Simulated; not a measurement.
**Carriers in SiO2**

Wanted: the gap, valleys, effective masses and constant-relaxation-time transport of SiO2.

Method: DFT PBEsol, scalar-relativistic, plane waves, PAW; PAW set soft_1.

## Step 1: The structure

The structure is tetragonal, space group I4/mmm (No. 139). Conventional cell: a = 8.944 Å, b = 8.944 Å, c = 5.224 Å, α = 90.00°, β = 90.00°, γ = 90.00°. Nearest to Si lie 4 O at 1.60 to 1.61 Å. Nearest to O lie 2 Si at 1.60 Å. Nearest to O lie 2 Si at 1.61 Å. Farther neighbours and most contacts between anions are not listed.

Structure file:

```cif
data_structure
_symmetry_space_group_name_H-M 'P 1'
_symmetry_Int_Tables_number 1
_cell_length_a 6.8425
_cell_length_b 6.8425
_cell_length_c 6.8425
_cell_angle_alpha 98.377
_cell_angle_beta 98.377
_cell_angle_gamma 135.122
_cell_volume 208.93
loop_
_atom_site_label
_atom_site_type_symbol
_atom_site_fract_x
_atom_site_fract_y
_atom_site_fract_z
_atom_site_occupancy
Si1 Si 0.17689 0.17689 0.35378 1
Si2 Si 0.82311 0.17689 0.00000 1
Si3 Si 0.17689 0.82311 0.00000 1
Si4 Si 0.82311 0.82311 0.64622 1
O5 O 0.50000 0.50000 0.50000 1
O6 O 0.00000 0.50000 0.00000 1
O7 O 0.50000 0.00000 0.00000 1
O8 O 0.00000 0.00000 0.50000 1
O9 O 0.00000 0.20855 0.20855 1
O10 O 0.79145 0.00000 0.79145 1
O11 O 0.20855 0.00000 0.20855 1
O12 O 0.00000 0.79145 0.79145 1
```

## Step 2: A first look on a coarse mesh

A coarse mesh with broad smearing shows cheaply whether there is a gap and how far the cell is from rest. The later settings follow from it.

input.yaml reads:

```yaml
crystal:
  lattice:
    - [-4.47204052, 4.47204052, 2.61177035]
    - [4.47204052, -4.47204052, 2.61177035]
    - [4.47204052, 4.47204052, -2.61177035]
  atoms:
    - { symbol: Si, position: [0.17688858, 0.17688858, 0.35377716] }
    - { symbol: Si, position: [0.82311142, 0.17688858, 0.0] }
    - { symbol: Si, position: [0.17688858, 0.82311142, 0.0] }
    - { symbol: Si, position: [0.82311142, 0.82311142, 0.64622284] }
    - { symbol: O, position: [0.5, 0.5, 0.5] }
    - { symbol: O, position: [0.0, 0.5, 0.0] }
    - { symbol: O, position: [0.5, 0.0, 0.0] }
    - { symbol: O, position: [0.0, 0.0, 0.5] }
    - { symbol: O, position: [0.0, 0.20854866, 0.20854866] }
    - { symbol: O, position: [0.79145134, 0.0, 0.79145134] }
    - { symbol: O, position: [0.20854866, 0.0, 0.20854866] }
    - { symbol: O, position: [0.0, 0.79145134, 0.79145134] }
kpoints:
  mp_grid: { grid: [4, 4, 4] }
hamiltonian:
  xc: pbesol
  pseudopotentials: { kind: paw, paw: { folder: soft_1 }, xc_functional: pbe }
scf:
  occupations: { method: gaussian, width: 0.1 }
output:
  forces: true
  stress: true
  eigenvalues: true
basis:
  ecutwfc: 600.0
```

Started as:

```sh
$ dft run input.yaml --threads 4 --pin off --max-ram 16384MiB --backend cpu --events-out ev --progress --plain --runs-dir out
```

Numbers of over 12 decimals in the logs are rounded to 6 here.

The program printed:

```text
Engine: dft, aarch64-unknown-linux-gnu
Pseudopotentials: kind: paw
Pseudopotential: Si, paw, valence charge 4, recommended cutoff 420 eV (normal), soft_1/Si.paw
Pseudopotential: O, paw, valence charge 6, recommended cutoff 420 eV (normal), soft_1/O.paw
Functional definition: PBEsol
  exchange = pbesol_x
  correlation = pbesol_c
Crystal: 12 atoms, lattice volume = 208.933 Å³
Basis set: ecut = 600 eV, 7003 PW (Γ), exchange–correlation on 120×120×120 points (8 copies of the dense FFT grid, shifted against one another)
Bands: 44, of which v1, the nominal top of the filled ones, is band 32 counted from 1 (31 counted from 0)
Symmetry: 16 space group operations
Space group: I4/mmm (ITA 139), of the structure as read, at distance tolerance 5.9e-5 Å
k-points: 13 of 64
Non-local potential: Si, projectors of the file, l = 0: 2, l = 1: 2, l = 2: 1
Non-local potential: O, projectors of the file, l = 0: 2, l = 1: 2, l = 2: 1
PAW form: soft (Blöchl's): semilocal exchange-correlation on the pseudo side does not see the compensation charge
PAW frozen core: Si, regenerated for the run's functional, and the local potential with it (the file was generated under x = pbe(κ = 0.804, μ = 0.219515), c = pbe(β = 0.066725))
PAW frozen core: O, regenerated for the run's functional, and the local potential with it (the file was generated under x = pbe(κ = 0.804, μ = 0.219515), c = pbe(β = 0.066725))
PAW one-centre angular grid: Si, 110 points (default); XC on 64 Gauss nodes
PAW one-centre angular grid: O, 110 points (default); XC on 64 Gauss nodes
Initial density: superposition of atomic densities (chi_scale 0.1, normalization cell, long waves kept (reshape's long-wave potential 0.03 eV rms))
Initial wavefunctions: pseudopotential atomic-orbital guess
Functional: x = pbesol(κ = 0.804, μ = 0.123457), c = pbesol(β = 0.046)
SCF iter   1: F=—  HF=-6993.176451 eV  |F-HF|=—  |Δ(HF+E_count)|=         —  Δρ=1.10e-1  dr2=2.32e1  ethr=3.10e-3  ⟨swp⟩=7.5  Hψ=3062  notcnv=0  defer=7
preconditioner: auto → Resta (q_TF=auto, 2.240 Å⁻¹)  ε∞=2.3  [insulator: Δε(μ)=7.349 eV  Ē_g=17.950 eV  σ=0.100 eV  W_gap=1.00  n_scr=44 (ndim 8)  ℏωp=20.6 eV  f_vac=0.248  D(μ)=0.00/eV (n_scr^D=0)  ε∞_Penn≈2.3]
SCF iter   2: F=—  HF=-6986.585132 eV  |F-HF|=—  |Δ(HF+E_count)|=    6.59e0  Δρ=3.85e-2  dr2=1.26e0  ethr=3.10e-3  ⟨swp⟩=4.5  Hψ=1606  notcnv=0  defer=79
SCF iter   3: F=—  HF=-6986.414581 eV  |F-HF|=—  |Δ(HF+E_count)|=   1.71e-1  Δρ=1.75e-2  dr2=4.00e-1  ethr=1.98e-3  ⟨swp⟩=2.0  Hψ=566  notcnv=0  defer=40
automatic band count: iteration 3 solves 41 bands in place of 44: the levels show a gap, and the empty bands left out lie too high to hold charge; the band table lists the bands solved (type scf.n_extra_bands for more)
SCF iter   4: F=—  HF=-6986.388619 eV  |F-HF|=—  |Δ(HF+E_count)|=   2.60e-2  Δρ=1.45e-3  dr2=6.37e-3  ethr=6.25e-4  ⟨swp⟩=2.5  Hψ=925  notcnv=0  defer=40
SCF iter   5: F=—  HF=-6986.398908 eV  |F-HF|=—  |Δ(HF+E_count)|=   1.03e-2  Δρ=4.70e-4  dr2=2.77e-4  ethr=9.95e-6  ⟨swp⟩=2.2  Hψ=1014  notcnv=0  defer=43
SCF iter   6: F=—  HF=-6986.399213 eV  |F-HF|=—  |Δ(HF+E_count)|=   3.05e-4  Δρ=2.54e-4  dr2=9.55e-5  ethr=4.32e-7  ⟨swp⟩=2.1  Hψ=932  notcnv=0  defer=31
automatic band count: iteration 6 solves 40 bands in place of 41: the levels show a gap, and the empty bands left out lie too high to hold charge; the band table lists the bands solved (type scf.n_extra_bands for more)
SCF iter   7: F=—  HF=-6986.399322 eV  |F-HF|=—  |Δ(HF+E_count)|=   1.09e-4  Δρ=1.13e-4  dr2=1.90e-5  ethr=1.49e-7  ⟨swp⟩=2.0  Hψ=864  notcnv=0  defer=31
SCF iter   8: F=—  HF=-6986.399328 eV  |F-HF|=—  |Δ(HF+E_count)|=   5.60e-6  Δρ=3.54e-5  dr2=1.96e-6  ethr=2.97e-8  ⟨swp⟩=2.0  Hψ=728  notcnv=0  defer=31
SCF iter   9: F=-6986.399328 eV  HF=-6986.399328 eV  |F-HF|=2.90e-8  |Δ(HF+E_count)|=   3.08e-7  Δρ=6.38e-6  dr2=6.20e-8  ethr=1.56e-10  ⟨swp⟩=12.6  Hψ=3406  notcnv=0
SCF 1 converged in 9 iterations: F = -6986.399328 eV  dr2 = 6.20e-8
  greatest PAW one-centre occupation: 0.858 electrons in one spin orbital (limit 2), on the O atom at site 11 (counted from 0), in its partial waves of l = 0
SCF converged after 9 iterations
Free energy (F): -6986.399328 eV
Harris-Foulkes:  -6986.399328 eV  (|F-HF|=2.90e-8)
Internal energy: -6986.399328 eV  (E = F + TS)
E sigma→0 (E₀):  -6986.399328 eV
Fermi energy:    2.649787 eV
--- Per-component energies (eV) ---
  E_band       = -458.152752
  E_kinetic    = 1553.130626
  E_local      = -5459.813956  (includes V_loc(G=0)·N_el)
  E_nonlocal   = 512.514707
  E_hartree    = 2112.577721
  E_xc         = -792.928631
  E_vxc        = -921.634184  (∫ρ·V_xc dr)
  E_paw        = -3258.462461  (= ΣΔE_a)
  E_vpaw       = -367.506867  (= ΣTr[D̂ρ^β])
  E_aug_tail   = 0.001626  (compensation charges beyond the density's cutoff)
  E_ewald      = -1653.827506
  E_core_change = 0.408546  (= ΣΔE_core)
  E_smearing   = -0.000000  (= −TS)
  E_closure    = -0.000000  (closes the sum)
  Σ components = -6986.399328   (vs F -6986.399328, Δ=0.00e0)
--- Forces (eV/Å), atoms counted from 1 ---
  atom   1  Si    -0.04921944    -0.04921944     0.00000000
  atom   2  Si    -0.04921944     0.04921944     0.00000000
  atom   3  Si     0.04921944    -0.04921944     0.00000000
  atom   4  Si     0.04921944     0.04921944    -0.00000000
  atom   5  O      0.00000000     0.00000000     0.00000000
  atom   6  O      0.00000000    -0.00000000    -0.00000000
  atom   7  O      0.00000000    -0.00000000     0.00000000
  atom   8  O      0.00000000     0.00000000     0.00000000
  atom   9  O      0.14120005     0.00000000     0.00000000
  atom  10  O     -0.00000000    -0.14120005     0.00000000
  atom  11  O      0.00000000     0.14120005     0.00000000
  atom  12  O     -0.14120005     0.00000000     0.00000000
  max |Σ_I F_I| component: 2.78e-17 eV/Å
--- Stress (GPa, compression-positive) ---
        1.818731       0.000000       0.000000
        0.000000       1.818731      -0.000000
        0.000000       0.000000       2.072437
  P = ⅓ Tr σ = 1.9033 GPa (19.033 kbar)
--- Band table (eV; the first three rows and the last of 13) ---
  k-point 0: bands = [... 28 lower, -0.9368, -0.7884, -0.1324, -0.1235, 5.4163, 8.3380, 8.3897, 8.8366, ... 4 higher]
  k-point 1: bands = [... 28 lower, -0.6809, -0.6760, -0.2824, -0.2084, 5.7834, 7.8915, 8.4488, 8.8738, ... 4 higher]
  k-point 2: bands = [... 28 lower, -0.5744, -0.4981, -0.4884, -0.3595, 6.5522, 6.9532, 8.5443, 8.7106, ... 4 higher]
  k-point 12: bands = [... 28 lower, -1.1351, -0.2825, -0.1182, -0.1182, 7.5473, 7.5473, 7.6186, 8.1033, ... 4 higher]
```

Wall time 3.9 s (4 threads of Arm Neoverse V1, shared host); peak memory 0.78 GiB.

Numbers from this step:

| Quantity | Value |
| --- | --- |
| free energy | -6986.3993 eV |
| pressure | 1.903 GPa |
| energy per atom | -582.1999 eV |
| volume per atom | 17.41 Å³/atom |
| VBM k | -0.5, -0.5, -0.5 |
| CBM k | 0, 0, 0 |
| gap on the ground-state mesh | 5.534 eV |
| direct gap on the ground-state mesh | 5.540 eV |

Force by atom:

```tsv
atom	x (eV/Å)	y (eV/Å)	z (eV/Å)	size
Si1	-0.049	-0.049	0.000	0.070
Si2	-0.049	0.049	0.000	0.070
Si3	0.049	-0.049	0.000	0.070
Si4	0.049	0.049	0.000	0.070
O5	0.000	0.000	0.000	0.000
O6	0.000	0.000	0.000	0.000
O7	0.000	0.000	0.000	0.000
O8	0.000	0.000	0.000	0.000
O9	0.141	0.000	0.000	0.141
O10	0.000	-0.141	0.000	0.141
O11	0.000	0.141	0.000	0.141
O12	-0.141	0.000	0.000	0.141
```

The cell starts compressed (1.9 GPa), and the mesh shows a gap of 5.53 eV.

## Step 3: Relaxing the structure

Gaps and masses hang on the geometry, which is therefore relaxed at this level first.

input.yaml: that of step 2 with these lines changed.

```diff
@@ -24,3 +24,3 @@
 scf:
-  occupations: { method: gaussian, width: 0.1 }
+  occupations: { method: gaussian, width: 0.02 }
 output:
@@ -31 +31,6 @@
   ecutwfc: 600.0
+relax:
+  adjacent_minimum: "off"
+  f_tol: 0.005
+  max_steps: 80
+  cell: { stress_tol: 0.05 }
```

The program printed:

```text
[...]
Crystal: 12 atoms, lattice volume = 208.933 Å³
Basis set: ecut = 600 eV, 7003 PW (Γ), exchange–correlation on 120×120×120 points (8 copies of the dense FFT grid, shifted against one another)
Bands: 44, of which v1, the nominal top of the filled ones, is band 32 counted from 1 (31 counted from 0)
Symmetry: 16 space group operations
[...]
k-points: 13 of 64
[...]
SCF iter   1: F=—  HF=-6993.174375 eV  |F-HF|=—  |Δ(HF+E_count)|=         —  Δρ=1.10e-1  dr2=2.33e1  ethr=3.10e-3  ⟨swp⟩=7.2  Hψ=2846  notcnv=0  defer=7
[...]
SCF iter  10: F=-6986.399328 eV  HF=-6986.399328 eV  |F-HF|=1.78e-9  |Δ(HF+E_count)|=   5.52e-8  Δρ=1.40e-6  dr2=2.43e-9  ethr=1.56e-10  ⟨swp⟩=16.4  Hψ=3743  notcnv=0
SCF 1 converged in 10 iterations: F = -6986.399328 eV  dr2 = 2.43e-9
[...]
relax step   1: F+E_penalty+E_count = -6986.39932809 eV  Δ(F+E_penalty+E_count) = +0.000e0 eV  max|allowed force component| = 1.412e-1 eV/Å  Δτ_max = 0.0000 Å  P = +1.903 GPa  Ω = 208.933 Å³  (10 SCF iters, dr2 threshold 1.00e-7 eV, accepted)
Crystal: 12 atoms, lattice volume = 210.170 Å³
Basis set: ecut = 600 eV, 7059 PW (Γ), exchange–correlation on 120×120×120 points (8 copies of the dense FFT grid, shifted against one another)
[...]
iter 1 solved again at ethr=5.89e-6 eV; its pass at ethr=3.10e-3 eV (dr2=3.77e-3 eV) is discarded
[...]
SCF iter   5: F=-6986.410923 eV  HF=-6986.410924 eV  |F-HF|=1.69e-7  |Δ(HF+E_count)|=   3.35e-7  Δρ=1.17e-5  dr2=2.33e-7  ethr=1.87e-9  ⟨swp⟩=10.1  Hψ=3266  notcnv=0
SCF 2 converged in 5 iterations: F = -6986.410923 eV  dr2 = 2.33e-7
[...]
relax step   2: F+E_penalty+E_count = -6986.41092342 eV  Δ(F+E_penalty+E_count) = -1.160e-2 eV  max|allowed force component| = 9.933e-2 eV/Å  Δτ_max = 0.0009 Å  P = +1.002 GPa  Ω = 210.170 Å³  energy of the carried Pulay correction = -1.279e-4 eV  (5 SCF iters, dr2 threshold 1.20e-6 eV, accepted)
Crystal: 12 atoms, lattice volume = 211.562 Å³
Basis set: ecut = 600 eV, 7075 PW (Γ), exchange–correlation on 120×120×120 points (8 copies of the dense FFT grid, shifted against one another)
[...]
SCF iter   5: F=-6986.415755 eV  HF=-6986.415755 eV  |F-HF|=1.52e-7  |Δ(HF+E_count)|=   7.93e-7  Δρ=1.07e-5  dr2=2.33e-7  ethr=1.87e-9  ⟨swp⟩=10.1  Hψ=3255  notcnv=0
SCF 3 converged in 5 iterations: F = -6986.415755 eV  dr2 = 2.33e-7
relax step   3: F+E_penalty+E_count = -6986.41575463 eV  Δ(F+E_penalty+E_count) = -4.831e-3 eV  max|allowed force component| = 4.223e-2 eV/Å  Δτ_max = 0.0021 Å  P = -0.001 GPa  Ω = 211.562 Å³  energy of the carried Pulay correction = -2.709e-4 eV  (5 SCF iters, dr2 threshold 1.20e-6 eV, accepted)
[...]
relax step   4: F+E_penalty+E_count = -6986.41617525 eV  Δ(F+E_penalty+E_count) = -4.206e-4 eV  max|allowed force component| = 3.619e-3 eV/Å  Δτ_max = 0.0046 Å  P = -0.003 GPa  Ω = 211.441 Å³  energy of the carried Pulay correction = -2.585e-4 eV  (5 SCF iters, dr2 threshold 1.11e-7 eV, accepted)
[...]
SCF iter   5: F=-6986.416438 eV  HF=-6986.416438 eV  |F-HF|=3.14e-9  |Δ(HF+E_count)|=   7.37e-8  Δρ=1.84e-7  dr2=4.74e-11  ethr=1.00e-12  ⟨swp⟩=7.8  Hψ=2756  notcnv=0
SCF 5 converged in 5 iterations: F = -6986.416438 eV  dr2 = 4.74e-11
[...]
relax step   5: F+E_penalty+E_count = -6986.41643804 eV  Δ(F+E_penalty+E_count) = -2.628e-4 eV  max|allowed force component| = 3.650e-3 eV/Å  Δτ_max = 0.0000 Å  P = -0.003 GPa  Ω = 211.441 Å³  stress off target by 5.16e-3 GPa  SCF on the basis re-selected at this cell (its energy is not comparable with the rows above)  (5 SCF iters)
basis re-selected at this cell: Δ(F+E_penalty+E_count) = -2.628e-4 eV, ΔP = +0.000 GPa vs the last step (what re-selecting the basis moved, of the pressure what is left beyond the Pulay correction that the steps carried, after the strain that the cell walked since its last selection, with what the two solves' SCF thresholds leave and, on support functions, any second-order correction that the steps lacked; it is no m [...]
SCF converged after 5 iterations
Free energy (F): -6986.416438 eV
[...]
Internal energy: -6986.416438 eV  (E = F + TS)
E sigma→0 (E₀):  -6986.416438 eV
Fermi energy:    2.542502 eV
[...]
--- Forces (eV/Å), atoms counted from 1 ---
  atom   1  Si     0.00365031     0.00365031     0.00000000
  atom   2  Si     0.00365031    -0.00365031    -0.00000000
  atom   3  Si    -0.00365031     0.00365031     0.00000000
  atom   4  Si    -0.00365031    -0.00365031     0.00000000
  atom   5  O      0.00000000     0.00000000     0.00000000
  atom   6  O      0.00000000    -0.00000000    -0.00000000
  atom   7  O      0.00000000    -0.00000000     0.00000000
  atom   8  O      0.00000000     0.00000000     0.00000000
  atom   9  O      0.00076583    -0.00000000     0.00000000
  atom  10  O      0.00000000    -0.00076583    -0.00000000
  atom  11  O      0.00000000     0.00076583    -0.00000000
  atom  12  O     -0.00076583    -0.00000000     0.00000000
  max |Σ_I F_I| component: 6.51e-19 eV/Å
--- Stress (GPa, compression-positive) ---
       -0.001820      -0.000000       0.000000
       -0.000000      -0.001820      -0.000000
        0.000000      -0.000000      -0.005160
  P = ⅓ Tr σ = -0.0029 GPa (-0.029 kbar)
--- Band table (eV; the first three rows and the last of 13) ---
  k-point 0: bands = [... 28 lower, -1.0325, -0.8589, -0.2111, -0.1995, 5.2815, 8.1931, 8.2086, 8.6312, ... 8 higher]
  k-point 1: bands = [... 28 lower, -0.7716, -0.7535, -0.3562, -0.2869, 5.6493, 7.7616, 8.2771, 8.7245, ... 8 higher]
  k-point 2: bands = [... 28 lower, -0.6453, -0.5861, -0.5727, -0.4378, 6.4097, 6.8355, 8.3627, 8.5521, ... 8 higher]
  k-point 12: bands = [... 28 lower, -1.1945, -0.3862, -0.1965, -0.1965, 7.3480, 7.3480, 7.4931, 8.0294, ... 8 higher]
--- Relaxed structure (4 steps of the walk, 4 accepted, 1 SCFs on fresh bases) ---
  F+E_penalty+E_count = -6986.41643804 eV   max|allowed force component| = 3.650e-3 eV/Å   (the final SCF, on the basis selected at the relaxed cell)
  cell:  # Å, volume = 211.4412 Å³
    - [-4.486924, 4.486924, 2.625622]
    - [4.486924, -4.486924, 2.625622]
    - [4.486924, 4.486924, -2.625622]
  atoms:
    - { symbol: Si, position: [0.176889, 0.176889, 0.353779] }
    - { symbol: Si, position: [0.823111, 0.176889, 0.0] }
    - { symbol: Si, position: [0.176889, 0.823111, 0.0] }
    - { symbol: Si, position: [0.823111, 0.823111, 0.646221] }
    - { symbol: O, position: [0.5, 0.5, 0.5] }
    - { symbol: O, position: [0.0, 0.5, 0.0] }
    - { symbol: O, position: [0.5, 0.0, 0.0] }
    - { symbol: O, position: [0.0, 0.0, 0.5] }
    - { symbol: O, position: [0, 0.209405, 0.209405] }
    - { symbol: O, position: [0.790595, 0, 0.790595] }
    - { symbol: O, position: [0.209405, 0, 0.209405] }
    - { symbol: O, position: [0, 0.790595, 0.790595] }
```

It took 18 s on 4 threads; peak memory 0.81 GiB.

Relaxation path:

```tsv
step	energy less that of the first step (eV)	largest force component (eV/Å)	pressure (GPa)	volume (Å³)
1	0.0000	0.1412	1.90	208.93
2	-0.0116	0.0993	1.00	210.17
3	-0.0164	0.0422	0.00	211.56
4	-0.0168	0.0036	0.00	211.44
5*	-0.0171	0.0037	0.00	211.44
```

Relaxation steps marked * repeat the geometry before them on a plane-wave basis chosen anew for their cell, so energy and pressure can jump there.

Forces are held to the 16 operations that the run works with; a distortion that breaks them can't arise in this run.

```tsv
conventional cell, symmetrised	before	after	change
a (Å)	8.944	8.974	+0.3 %
b (Å)	8.944	8.974	+0.3 %
c (Å)	5.224	5.251	+0.5 %
volume (Å³/atom)	17.41	17.62	+1.2 %
```

Numbers from this step:

- free energy: -6986.4164 eV
- pressure: -0.002933 GPa
- energy per atom: -582.2014 eV
- volume per atom: 17.62 Å³/atom
- gap on the ground-state mesh: 5.478 eV
- direct gap on the ground-state mesh: 5.481 eV

The relaxation ends with a largest force component of 0.0037 eV/Å and a pressure of 0.00 GPa.

(Part 1 of 3 ends here.)

[Launcher and loader lines and one remark on files are left out of these logs.]

[Logs are printed without paths, hosts, clocks, repeated set-up lines and the standing remarks that a program may print on its own settings, such as how far it seeks lower states.]

[Hosts, paths, dates, database ids (printed as entryN), source tags and the programs' standing remarks are cut or masked in the printed files.]
